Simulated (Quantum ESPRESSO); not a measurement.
## Collinear magnetic orders of CrPdO2 with Quantum ESPRESSO

Aim: find out which collinear order of CrPdO2 costs least.

Method: PBE with U = 3.5 eV on Cr d (ortho-atomic projectors); plane waves with GBRV 1.5 PBE potentials, no spin-orbit coupling, in Quantum ESPRESSO 7.5.

**Measured values to reproduce.**

“Magnetic structure of the conductive triangular-lattice antiferromagnet PdCrO2” (2014, arxiv:1403.2804) reports for PdCrO2, delafossite, by single-crystal neutron diffraction, magnetic refinement (NaCl-flux-grown single crystal, zero field, 2 K): moment (ordered moment per Cr, 120-degree structure models (3) and (4)) 2.2 μB [model-dependent refined moment; no uncertainty given; coplanar and non-coplanar models …].

This is a report of a sequence of runs, with most program output left out.

**1. Set-up**

Symmetry: R-3m, No. 166, trigonal system. Conventional cell: a = 2.944 Å, b = 2.944 Å, c = 18.058 Å, α = 90.00°, β = 90.00°, γ = 120.00°. Cr has 6 O at 1.97 Å nearest. Pd has 2 O at 2.01 Å nearest. O has 3 Cr at 1.97 Å and 1 Pd at 2.01 Å nearest. Farther neighbours and most contacts between anions are not listed.

The cell comes from Materials Project 2023-11-01, a database of computed structures, and need not be the stable phase.

**2. Run 1 (ferro +)**

The signs are those of the starting moments on the seeded atoms, the atoms that are given a moment.

Input file pw.in:

```
&CONTROL
  calculation = 'scf'
  prefix = 'pwscf'
  outdir = './tmp'
  pseudo_dir = './pseudo'
  disk_io = 'nowf'
  tprnfor = .true.
  tstress = .true.
/
&SYSTEM
  ibrav = 0
  celldm(1) = 8
  nat = 4
  ntyp = 3
  ecutwfc = 40
  ecutrho = 280
  nbnd = 31
  occupations = 'smearing'
  smearing = 'fd'
  degauss = 0.00146997
  nspin = 2
  starting_magnetization(1) = 0.2143
  starting_magnetization(2) = 0
  starting_magnetization(3) = 0
/
&ELECTRONS
  conv_thr = 8d-09
  electron_maxstep = 150
  mixing_beta = 0.3
/
ATOMIC_SPECIES
Cr     51.9961 cr_pbe_v1.5.uspp.F.UPF
Pd    106.4200 pd_pbe_v1.4.uspp.F.UPF
O      15.9990 o_pbe_v1.2.uspp.F.UPF
CELL_PARAMETERS alat
   0.3477229035402    0.2007579119502    1.4218766217815
  -0.3477229035402    0.2007579119502    1.4218766217815
   0.0000000000000   -0.4015158239240    1.4218766217815
ATOMIC_POSITIONS crystal
Cr      0.5000000000    0.5000000000    0.5000000000
Pd      0.0000000000    0.0000000000    0.0000000000
O       0.8886740900    0.8886740900    0.8886740900
O       0.1113259100    0.1113259100    0.1113259100
K_POINTS automatic
10 10 10 0 0 0
HUBBARD {ortho-atomic}
U Cr-3d 3.5000
```

Started as:

```
$ OMP_NUM_THREADS=1 mpirun -n 4 pw.x -nk 4 -in pw.in > pw.out
```

Run time: 6.5 min. Hardware: 4 MPI ranks of Arm Neoverse N1, shared host; peak memory 0.66 GiB.

Spin moment in the atom's sphere by atom:

```csv
atom,spin moment in the atom's sphere (μB)
Cr1,2.47
Pd2,-0.09
O3,-0.03
O4,-0.03
```

Numbers from this step:

```yaml
smearing_term_ts: 0.001772 eV
pressure: 8.057 GPa
magnetization: 2.839 μB
absolute_magnetization: 3.241 μB
final_state: ferromagnetic
```

Spin density in the ac plane of the conventional cell at fractional y = 0.000, with atoms of Cr and Pd and O within 0.2 Å of it.

Ten even steps from '0' (-0.1 e/Å³) to '9' (2.9 e/Å³), each cell a mean:
```
00000000000000
00000000000000
00000000000000
00000001000000
00000000000000
00000000000000
00000000000000
00000000000000
00000000000000
00000000000000
00000000000000
97410000000248
75210000000136
00000000000000
00000000000000
00000000000000
00000000000000
00000000000000
00000000000000
00000000000000
00000000000000
00000000000000
00000000000000
00000000000000
```
Columns run along a (2.9 Å), rows up along c (18.1 Å), edges of the conventional cell, whose origin can differ from the input's. Atoms in or near the plane, at fractional coordinates: Cr at (0.00, 0.50), Pd at (0.00, 0.00), O at (0.00, 0.89), O at (0.00, 0.11).

Valence density in the ac plane of the conventional cell at fractional y = 0.000, with atoms of Cr and Pd and O within 0.2 Å of it. It is the smooth field of the valence electrons, not physical close to the nuclei.

Ten steps, logarithmic in the rise over the least value, from '_' (0.05 × 1e0 e/Å³) to '@' (9.90 × 1e0 e/Å³), each cell a mean:
```
%%%%%%**==::....::--++##%%%%
++++==--::..______..::--==++
@@%%##++--::......::==**##%%
**++++==--------------==++**
......::::--====----::......
______..::--------::::..____
______......::::::....______
......::--====++====--::....
......::----======--::::....
________....::::::....______
----::::::----------::::::--
@@@@%%**----::::::--==##@@@@
@@@@%%++------------==**%%@@
::::....::::------::::....::
______......::::::....______
......::--====++====--::....
......::----======--::::....
________....::::::....______
______..::----==----::..____
......::::--======--::::....
####**==--------------++**##
%%%%##++--::......::==**##%%
++++==--::..______..::--==++
**@@@@##==--::..::--++##@@%%
```
Columns run along a (2.9 Å), rows up along c (18.1 Å), edges of the conventional cell, whose origin can differ from the input's. Atoms in or near the plane, at fractional coordinates: Cr at (0.00, 0.50), Pd at (0.00, 0.00), O at (0.00, 0.89), O at (0.00, 0.11).

**3. Run 2 (antiferro q=(0,0,1/2) +−)**

This order needs a doubled cell of 8 atoms. The wavevector q is in fractions of the reciprocal vectors of the crystal's primitive cell, as the cells of these inputs are built from it; moments change sign between cells as cos(2π q·R).

Input file pw.in:

```
&CONTROL
  calculation = 'scf'
  prefix = 'pwscf'
  outdir = './tmp'
  pseudo_dir = './pseudo'
  disk_io = 'nowf'
  tprnfor = .true.
  tstress = .true.
/
&SYSTEM
  ibrav = 0
  celldm(1) = 8
  nat = 8
  ntyp = 4
  ecutwfc = 40
  ecutrho = 280
  nbnd = 55
  occupations = 'smearing'
  smearing = 'fd'
  degauss = 0.00146997
  nspin = 2
  starting_magnetization(1) = 0.2143
  starting_magnetization(2) = -0.2143
  starting_magnetization(3) = 0
  starting_magnetization(4) = 0
/
&ELECTRONS
  conv_thr = 1.6d-08
  electron_maxstep = 150
  mixing_beta = 0.3
/
ATOMIC_SPECIES
Cr1    51.9961 cr_pbe_v1.5.uspp.F.UPF
Cr2    51.9961 cr_pbe_v1.5.uspp.F.UPF
Pd    106.4200 pd_pbe_v1.4.uspp.F.UPF
O      15.9990 o_pbe_v1.2.uspp.F.UPF
CELL_PARAMETERS alat
   0.3477229035402    0.2007579119502    1.4218766217815
  -0.3477229035402    0.2007579119502    1.4218766217815
   0.0000000000000   -0.8030316478479    2.8437532435629
ATOMIC_POSITIONS crystal
Cr1     0.5000000000    0.5000000000    0.2500000000
Cr2     0.5000000000    0.5000000000    0.7500000000
Pd      0.0000000000    0.0000000000    0.0000000000
Pd      0.0000000000    0.0000000000    0.5000000000
O       0.8886740900    0.8886740900    0.4443370450
O       0.8886740900    0.8886740900    0.9443370450
O       0.1113259100    0.1113259100    0.0556629550
O       0.1113259100    0.1113259100    0.5556629550
K_POINTS automatic
10 10 5 0 0 0
HUBBARD {ortho-atomic}
U Cr1-3d 3.5000
U Cr2-3d 3.5000
```

The job ended after 39 min (4 MPI ranks; peak memory 1.7 GiB; 2.6 h of CPU time).

Spin moment in the atom's sphere by atom:

```csv
atom,spin moment in the atom's sphere (μB)
Cr1,2.44
Cr2,-2.44
Pd3,0.00
Pd4,0.00
O5,-0.01
O6,0.01
O7,-0.01
O8,0.01
```

Numbers from this step:

| Quantity | Value |
| --- | --- |
| smearing term TS | 0.005613 eV |
| pressure | 7.700 GPa |
| magnetization | -0.005 μB |
| absolute magnetization | 6.238 μB |
| final state | antiferromagnetic |

Spin density in the ac plane at fractional y = 0.000, with atoms of Pd within 0.2 Å of it.

Ten even steps from '0' (-9.99 × 1e-2 e/Å³) to '9' (9.97 × 1e-2 e/Å³), each cell a mean:
```
54454444444577544
44445544443459844
44444555443335853
44455455544433465
54445555554443345
44444555555544444
44444455555554445
55433444555555444
35643344455545544
43695334445554444
44599544444455444
54456654444444544
45545555555422454
55544455556540155
55544444556664146
55544444455566534
45554444445556654
55555444444555555
55555554444445554
44566555444445555
64356655544444555
56304665554444555
55400455555544455
44543345555555455
```
Columns run along a (6.3 Å), rows up along c (12.5 Å). Atoms in or near the plane, at fractional coordinates: Pd at (0.00, 0.00), Pd at (0.00, 0.50).

Valence density in the ac plane at fractional y = 0.000, with atoms of Pd within 0.2 Å of it. It is the smooth field of the valence electrons, not physical close to the nuclei.

Ten even steps from '0' (0.07 × 1e0 e/Å³) to '9' (9.45 × 1e0 e/Å³), each cell a mean:
```
46710010000133114
27951000000014520
00242000000001352
10001000000000012
10000000000000000
00000000000000000
00000000000000000
10000000000000001
23200000000011100
03541000000014641
21244100000001797
24112210000110162
46710010000133114
27951000000014520
00242000000001352
10001000000000012
10000000000000000
00000000000000000
00000000000000000
10000000000000001
23200000000011100
03541000000014641
21244100000001797
24112210000110162
```
Columns run along a (6.3 Å), rows up along c (12.5 Å). Atoms in or near the plane, at fractional coordinates: Pd at (0.00, 0.00), Pd at (0.00, 0.50).

**4. Run 3 (antiferro q=(0,1/2,1/2) +−)**

This order needs a doubled cell of 8 atoms.

Input file pw.in:

```
&CONTROL
  calculation = 'scf'
  prefix = 'pwscf'
  outdir = './tmp'
  pseudo_dir = './pseudo'
  disk_io = 'nowf'
  tprnfor = .true.
  tstress = .true.
/
&SYSTEM
  ibrav = 0
  celldm(1) = 8
  nat = 8
  ntyp = 4
  ecutwfc = 40
  ecutrho = 280
  nbnd = 55
  occupations = 'smearing'
  smearing = 'fd'
  degauss = 0.00146997
  nspin = 2
  starting_magnetization(1) = 0.2143
  starting_magnetization(2) = -0.2143
  starting_magnetization(3) = 0
  starting_magnetization(4) = 0
/
&ELECTRONS
  conv_thr = 1.6d-08
  electron_maxstep = 150
  mixing_beta = 0.3
/
ATOMIC_SPECIES
Cr1    51.9961 cr_pbe_v1.5.uspp.F.UPF
Cr2    51.9961 cr_pbe_v1.5.uspp.F.UPF
Pd    106.4200 pd_pbe_v1.4.uspp.F.UPF
O      15.9990 o_pbe_v1.2.uspp.F.UPF
CELL_PARAMETERS alat
   0.3477229035402    0.2007579119502    1.4218766217815
  -0.6954458070804    0.4015158239003    2.8437532435629
  -0.3477229035402   -0.2007579119738    2.8437532435629
ATOMIC_POSITIONS crystal
Cr1     0.5000000000    0.0000000000    0.5000000000
Cr2     0.5000000000    0.5000000000    0.5000000000
Pd      0.0000000000    0.0000000000    0.0000000000
Pd      0.0000000000    0.5000000000    0.0000000000
O       0.8886740900    0.0000000000    0.8886740900
O       0.8886740900    0.5000000000    0.8886740900
O       0.1113259100    0.0000000000    0.1113259100
O       0.1113259100    0.5000000000    0.1113259100
K_POINTS automatic
10 5 10 0 0 0
HUBBARD {ortho-atomic}
U Cr1-3d 3.5000
U Cr2-3d 3.5000
```

It took 75 min on 4 MPI ranks; peak memory 2.3 GiB.

Residual by cycle:

cycle, log10 residual and a bar from the least value:
```
        1        2.9 ##############################
        3        2.6 ############################
        4        2.4 ###########################
        6        1.1 #####################
        7        1.1 #####################
        9        0.7 ###################
       10        1.0 #####################
       12        0.1 ################
       13       -0.2 ###############
       15       -1.7 ########
       16       -2.5 ####
       18       -3.4
```

The run was cut off at its time limit.

After 18 cycles the residual stands at 4.1e-4.

**5. Run 4, typed as antiferro q=(1/2,1/2,1/2) +−**

The cell is doubled to 8 atoms to hold this order.

Input file pw.in:

```
&CONTROL
  calculation = 'scf'
  prefix = 'pwscf'
  outdir = './tmp'
  pseudo_dir = './pseudo'
  disk_io = 'nowf'
  tprnfor = .true.
  tstress = .true.
/
&SYSTEM
  ibrav = 0
  celldm(1) = 8
  nat = 8
  ntyp = 4
  ecutwfc = 40
  ecutrho = 280
  nbnd = 55
  occupations = 'smearing'
  smearing = 'fd'
  degauss = 0.00146997
  nspin = 2
  starting_magnetization(1) = 0.2143
  starting_magnetization(2) = -0.2143
  starting_magnetization(3) = 0
  starting_magnetization(4) = 0
/
&ELECTRONS
  conv_thr = 1.6d-08
  electron_maxstep = 150
  mixing_beta = 0.3
/
ATOMIC_SPECIES
Cr1    51.9961 cr_pbe_v1.5.uspp.F.UPF
Cr2    51.9961 cr_pbe_v1.5.uspp.F.UPF
Pd    106.4200 pd_pbe_v1.4.uspp.F.UPF
O      15.9990 o_pbe_v1.2.uspp.F.UPF
CELL_PARAMETERS alat
   0.6954458070804    0.4015158239003    2.8437532435629
   0.0000000000000    0.4015158239003    2.8437532435629
   0.3477229035402   -0.2007579119738    2.8437532435629
ATOMIC_POSITIONS crystal
Cr1     0.7500000000    0.5000000000    0.5000000000
Cr2     0.2500000000    0.5000000000    0.5000000000
Pd      0.0000000000    0.0000000000    0.0000000000
Pd      0.5000000000    0.0000000000    0.0000000000
O       0.5556629550    0.8886740900    0.8886740900
O       0.0556629550    0.8886740900    0.8886740900
O       0.9443370450    0.1113259100    0.1113259100
O       0.4443370450    0.1113259100    0.1113259100
K_POINTS automatic
5 10 10 0 0 0
HUBBARD {ortho-atomic}
U Cr1-3d 3.5000
U Cr2-3d 3.5000
```

Run time: 40 min. Hardware: 4 MPI ranks; peak memory 3 GiB.

Residual by cycle:

cycle, log10 residual and a bar from the least value:
```
        1        2.9 ############################
        2        3.2 ##############################
        3        2.6 #########################
        4        2.3 #######################
        5        0.9 ############
        6        1.2 ##############
        7        0.4 ########
        8        0.8 ###########
        9       -0.1 ####
       10       -0.6
```

The run was cut off at its time limit.

After 10 cycles the residual stands at 0.24.

**6. Ranking**

An order is kept where moments of 0.15 μB or more survive with the typed signs; meshes match where a doubled cell samples the same k points as the first cell.

Orders:

```csv
start,final state,typed order kept,energy over the lowest (meV a seeded atom),largest site moment (μB),net moment (μB a cell of the first run),mesh matched,CPU time (s)
ferro +,ferromagnetic,yes,4.478,2.472,2.839,yes,1566
"antiferro q=(0,0,1/2) +-",antiferromagnetic,yes,0,2.441,0.002602,yes,9456
```

**7. Occupations of the corrected shells in the lowest state**

Occupations of the Hubbard shells:

```csv
block,type,shell,spin,electrons,occupation numbers
1,Cr1,3d,up,3.569,0.303 0.316 0.982 0.983 0.985
1,Cr1,3d,down,0.5875,0.048 0.059 0.060 0.207 0.214
2,Cr2,3d,up,0.5875,0.048 0.059 0.060 0.207 0.214
2,Cr2,3d,down,3.569,0.303 0.316 0.982 0.983 0.985
```

**8. What came out**

| Item | Value |
| --- | --- |
| lowest state found | antiferromagnetic (from antiferro q=(0,0,1/2) +-) |
| largest site moment | 2.44 μB |
| next state with moments | ferromagnetic, 4.48 meV a seeded atom higher |

In words: This is the lowest of 2 collinear or spinless starts, no proof of the ground state. 2 further starts did not converge. A computed site moment is spin alone and hangs on the region that is counted: the program's spheres do not touch and miss the tail of the moment. Measured moments hold any orbital part as well, and belong to the order of the sample, which need not be the order of this run.

Computed beside measured:

```
        quantity  measured   in the sphere  projected shell
moment (Cr) (μB)       2.2  2.44 (+11.0 %)   2.98 (+35.5 %)
```

Measured values from arxiv:1403.2804 (2014).

Verdict: For the moment, of the levels listed nearest comes in the sphere (+11.0 %) and farthest projected shell (+35.5 %). No cell relaxation is part of this session.

[Logs and program files are shortened in this print: banners, set-up blocks, solver, clock and traceback lines can be left out without a mark of their own.]

[Logs are printed without paths, hosts, clocks, repeated set-up lines and the standing remarks that a program may print on its own settings, such as how far it seeks lower states.]

[Hosts, paths, dates, database ids (printed as entryN), source tags and the programs' standing remarks are cut or masked in the printed files.]

[Where a cell is said to come from a database of computed structures, the database is the Materials Project.]
